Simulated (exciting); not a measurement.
# Core excitons at the B K edge of BAsO4, part 2 of 2

Wanted: the near-edge spectrum and the bound core excitons at the B K edge of BAsO4.

exciting sodium; X-ray absorption, core-level Bethe-Salpeter equation, exchange and statically screened direct term, Tamm-Dancoff, all-electron LAPW+lo LDA.

So far. Step 6 (Exchange alone): Maxima (height): 8.8 eV (0.71), 14.3 eV (0.28), 15.6 eV (0.30), 17.1 eV (0.29) and 19.0 eV (0.24); 1 lower ones aren't listed. Against the independent-particle run the r.m.s. difference is 15 %. The highest maximum lies at 8.8 eV (0.71), against 8.5 eV (0.78). Step 7 (Direct term alone): Maxima (height): -1.0 eV (1.44), 0.8 eV (0.89) and 3.9 eV (0.61). The spectrum differs from the singlet run by 29 % r.m.s. The highest maximum lies at -1.0 eV (1.44), against -0.8 eV (1.00).

The database entry behind the starting cell is an old determination (1934), so it need not match the best structure at ambient conditions.

**9. Coarser mesh**

Changed against the first singlet run: k mesh from 3×3×4 to 2×2×3.

File input.xml:

```
<input>
  <title>BAsO4</title>
  <structure speciespath="." autormt="false" epslat="1.0e-5">
    <crystal>
      <basevect>-4.2121995310 4.2121995310 6.4212893703</basevect>
      <basevect>4.2121995310 -4.2121995310 6.4212893703</basevect>
      <basevect>4.2121995310 4.2121995310 -6.4212893703</basevect>
    </crystal>
    <species speciesfile="As.xml" rmt="1.765">
      <atom coord="0.0000000000 0.0000000000 0.0000000000"/>
    </species>
    <species speciesfile="O.xml" rmt="1.279">
      <atom coord="0.0200000000 0.6000000000 0.9000000000"/>
      <atom coord="0.8800000000 0.9800000000 0.5800000000"/>
      <atom coord="0.7000000000 0.1200000000 0.1000000000"/>
      <atom coord="0.4000000000 0.3000000000 0.4200000000"/>
    </species>
    <species speciesfile="B.xml" rmt="1.447">
      <atom coord="0.7500000000 0.2500000000 0.5000000000"/>
    </species>
  </structure>
  <groundstate do="skip" xctype="LDA_PW" ngridk="4 4 4" rgkmax="7" gmaxvr="15" nempty="8" swidth="0.001" maxscl="100" epsengy="1e-5"/>
  <xs xstype="BSE" ngridk="2 2 3" ngridq="2 2 3" vkloff="0.097 0.273 0.493" rgkmax="7" nempty="29" gqmax="3" lmaxapwwf="5" lmaxemat="2" broad="0.01654" tevout="true">
    <energywindow intv="6.007 7.624" points="439"/>
    <screening screentype="full" nempty="50"/>
    <BSE xas="true" xasspecies="3" xasatom="1" xasedge="K" bsetype="singlet" nstlxas="1 25"/>
    <qpointset>
      <qpoint>0 0 0</qpoint>
    </qpointset>
    <plan>
      <doonly task="xsgeneigvec"/>
      <doonly task="writepmatxs"/>
      <doonly task="scrgeneigvec"/>
      <doonly task="scrwritepmat"/>
      <doonly task="screen"/>
      <doonly task="scrcoulint"/>
      <doonly task="exccoulint"/>
    </plan>
  </xs>
</input>
```

File input.xml for the last start (plan only):

```
  <plan>
    <doonly task="bse"/>
  </plan>
```

Run with:

```bash
> OMP_NUM_THREADS=1 mpirun -n 2 exciting
> OMP_NUM_THREADS=2 exciting
```

Numbers of over 12 decimals in the logs are rounded to 6 here.

The log of the run:

```text
| EXCITING SODIUM started for task xsgeneigvec ( 301)                          =
One-shot GS runs for BSE calculations
One-shot GS runs for k+qmt/2 grids
Info(xsgeneigvec): Generating eigenvectors for Q-point      1
Info(xsgeneigvec): Generation of eigenvectors finished
| EXCITING SODIUM started for task writepmatxs ( 320)                          =
Info(writepmatxs): Momentum matrix elements finished
| EXCITING SODIUM started for task scrgeneigvec ( 401)                         =
One-shot GS runs for BSE calculations
One-shot GS runs for k+qmt/2 grids
[...]
Info(setup_bse_block): Setting up RR part of hamiltonian
Info(setup_bse_block): Singlet spin state
Info(bse): Diagonalizing RR Hamiltonian (TDA)
Info(bse): Invoking Lapack routine ZHEEVR
       600 eigen solutions found in the interval:
         i1=       1 i2=     600
Info(bse): Writing excition energies and oscillator strengths to text file.
Info(makespectrum_dist): Making spectrum using formula for coupling with time reversed AR basis.
Info(makespectrum_dist): Using formalism for vanishing momentum transfer.
Info(writederived): Writing quantities derived from the macroscopic dielectric function.
Info(bselauncher): Spectrum finished for iqmt=  1
Info(bselauncher): All done for BSE type singlet
```

The job ended after 5.4 min (2 MPI ranks of Arm Neoverse V1, shared host).

These settings are cheaper. The spectrum differs from the singlet run by 3 % r.m.s. The highest maximum lies at -0.8 eV (0.95), against -0.8 eV (1.00). The first bright state moves from -0.92 to -1.23 eV. The lowest bare transition of this run lies at 0.34 eV, against 0.20. A coarse mesh samples few band energies, and it inflates the long-range part of the attraction.

| E (eV) | first run | this run |
| --- | --- | --- |
| -5.0 | 0.02 | 0.02 |
| -4.0 | 0.03 | 0.03 |
| -3.0 | 0.06 | 0.06 |
| -2.0 | 0.16 | 0.16 |
| -1.0 | 0.88 | 0.82 |
| 0.0 | 0.75 | 0.73 |
| 1.0 | 0.91 | 0.92 |
| 2.0 | 0.34 | 0.37 |
| 3.0 | 0.43 | 0.45 |
| 4.0 | 0.70 | 0.71 |
| 5.0 | 0.31 | 0.32 |
| 6.0 | 0.19 | 0.19 |
| 7.0 | 0.13 | 0.12 |
| 8.0 | 0.11 | 0.11 |
| 9.0 | 0.10 | 0.11 |
| 10.0 | 0.12 | 0.12 |
| 11.0 | 0.11 | 0.10 |
| 12.0 | 0.09 | 0.09 |
| 13.0 | 0.11 | 0.10 |
| 14.0 | 0.10 | 0.11 |
| 15.0 | 0.09 | 0.11 |
| 16.0 | 0.08 | 0.08 |
| 17.0 | 0.07 | 0.06 |
| 18.0 | 0.07 | 0.07 |
| 19.0 | 0.05 | 0.06 |

**10. From independent particles to the full kernel**

| level | curve passes 0.15 (eV) | highest maximum (eV) | its height |
| --- | --- | --- | --- |
| IP | 3.0 | 8.5 | 0.78 |
| RPA | 3.2 | 8.8 | 0.71 |
| direct only | -2.4 | -1.0 | 1.44 |
| singlet | -2.0 | -0.8 | 1.00 |

| E (eV) | IP | RPA | direct only | singlet |
| --- | --- | --- | --- | --- |
| -5.0 | 0.00 | 0.00 | 0.03 | 0.02 |
| -4.0 | 0.01 | 0.00 | 0.05 | 0.03 |
| -3.0 | 0.01 | 0.01 | 0.09 | 0.06 |
| -2.0 | 0.01 | 0.01 | 0.27 | 0.16 |
| -1.0 | 0.01 | 0.01 | 1.43 | 0.88 |
| 0.0 | 0.02 | 0.02 | 0.76 | 0.75 |
| 1.0 | 0.07 | 0.06 | 0.84 | 0.91 |
| 2.0 | 0.06 | 0.05 | 0.30 | 0.34 |
| 3.0 | 0.15 | 0.12 | 0.43 | 0.43 |
| 4.0 | 0.25 | 0.21 | 0.60 | 0.70 |
| 5.0 | 0.14 | 0.12 | 0.22 | 0.31 |
| 6.0 | 0.19 | 0.14 | 0.15 | 0.19 |
| 7.0 | 0.29 | 0.22 | 0.11 | 0.13 |
| 8.0 | 0.68 | 0.50 | 0.09 | 0.11 |
| 9.0 | 0.68 | 0.68 | 0.09 | 0.10 |
| 10.0 | 0.49 | 0.52 | 0.10 | 0.12 |
| 11.0 | 0.39 | 0.42 | 0.10 | 0.11 |
| 12.0 | 0.33 | 0.36 | 0.08 | 0.09 |
| 13.0 | 0.28 | 0.31 | 0.10 | 0.11 |
| 14.0 | 0.25 | 0.27 | 0.09 | 0.10 |
| 15.0 | 0.23 | 0.25 | 0.08 | 0.09 |
| 16.0 | 0.25 | 0.28 | 0.07 | 0.08 |
| 17.0 | 0.26 | 0.29 | 0.06 | 0.07 |
| 18.0 | 0.22 | 0.25 | 0.06 | 0.07 |
| 19.0 | 0.21 | 0.24 | 0.05 | 0.05 |

**11. Results**

* absorber and edge: B K, atom 6
* surroundings: 4 O at 1.49 Å (distorted tetrahedral, site symmetry -4)
* first bright state: -0.92 eV from the Kohn–Sham onset, on this mesh
* highest maximum: -0.8 eV
* cost of the BSE run: 28 min on 2 MPI ranks of Arm Neoverse V1, shared host; the last task ran on as many threads

**Reading.** Is a core exciton bound? Yes on this mesh: the first bright state (over 5 % of the brightest) lies at -0.92 eV from the Kohn–Sham onset and at -1.12 eV from the lowest bare transition of its own mesh; weaker or dark states reach down to -1.14 eV. Exchange alone changes the independent-particle spectrum by 15 % r.m.s. Leaving exchange out of the full kernel changes the spectrum by 29 % r.m.s. Binding energies aren't converged on 36 k points, and fine structure above the first lines is partly noise of the mesh. Exchange and the short-range direct term aren't converged in the kernel cutoff. The zero comes from the unshifted 4×4×4 ground-state mesh; it is exact only where the band minimum lies on that mesh. The Kohn–Sham onset, 175 eV, is no photon energy (tabulated edge of the element: 188 eV): the scale needs a rigid shift. Bands and screening come from semilocal DFT, whose small gap overscreens. Vibrations and energy-dependent lifetimes are left out. The structure is a published determination, not relaxed.

[Banner, clock and machine lines of the logs are left out without a mark of their own.]

[Logs are printed without paths, hosts, clocks, repeated set-up lines and the standing remarks that a program may print on its own settings, such as how far it seeks lower states.]

[Hosts, paths, dates, database ids (printed as entryN), source tags and the programs' standing remarks are cut or masked in the printed files.]
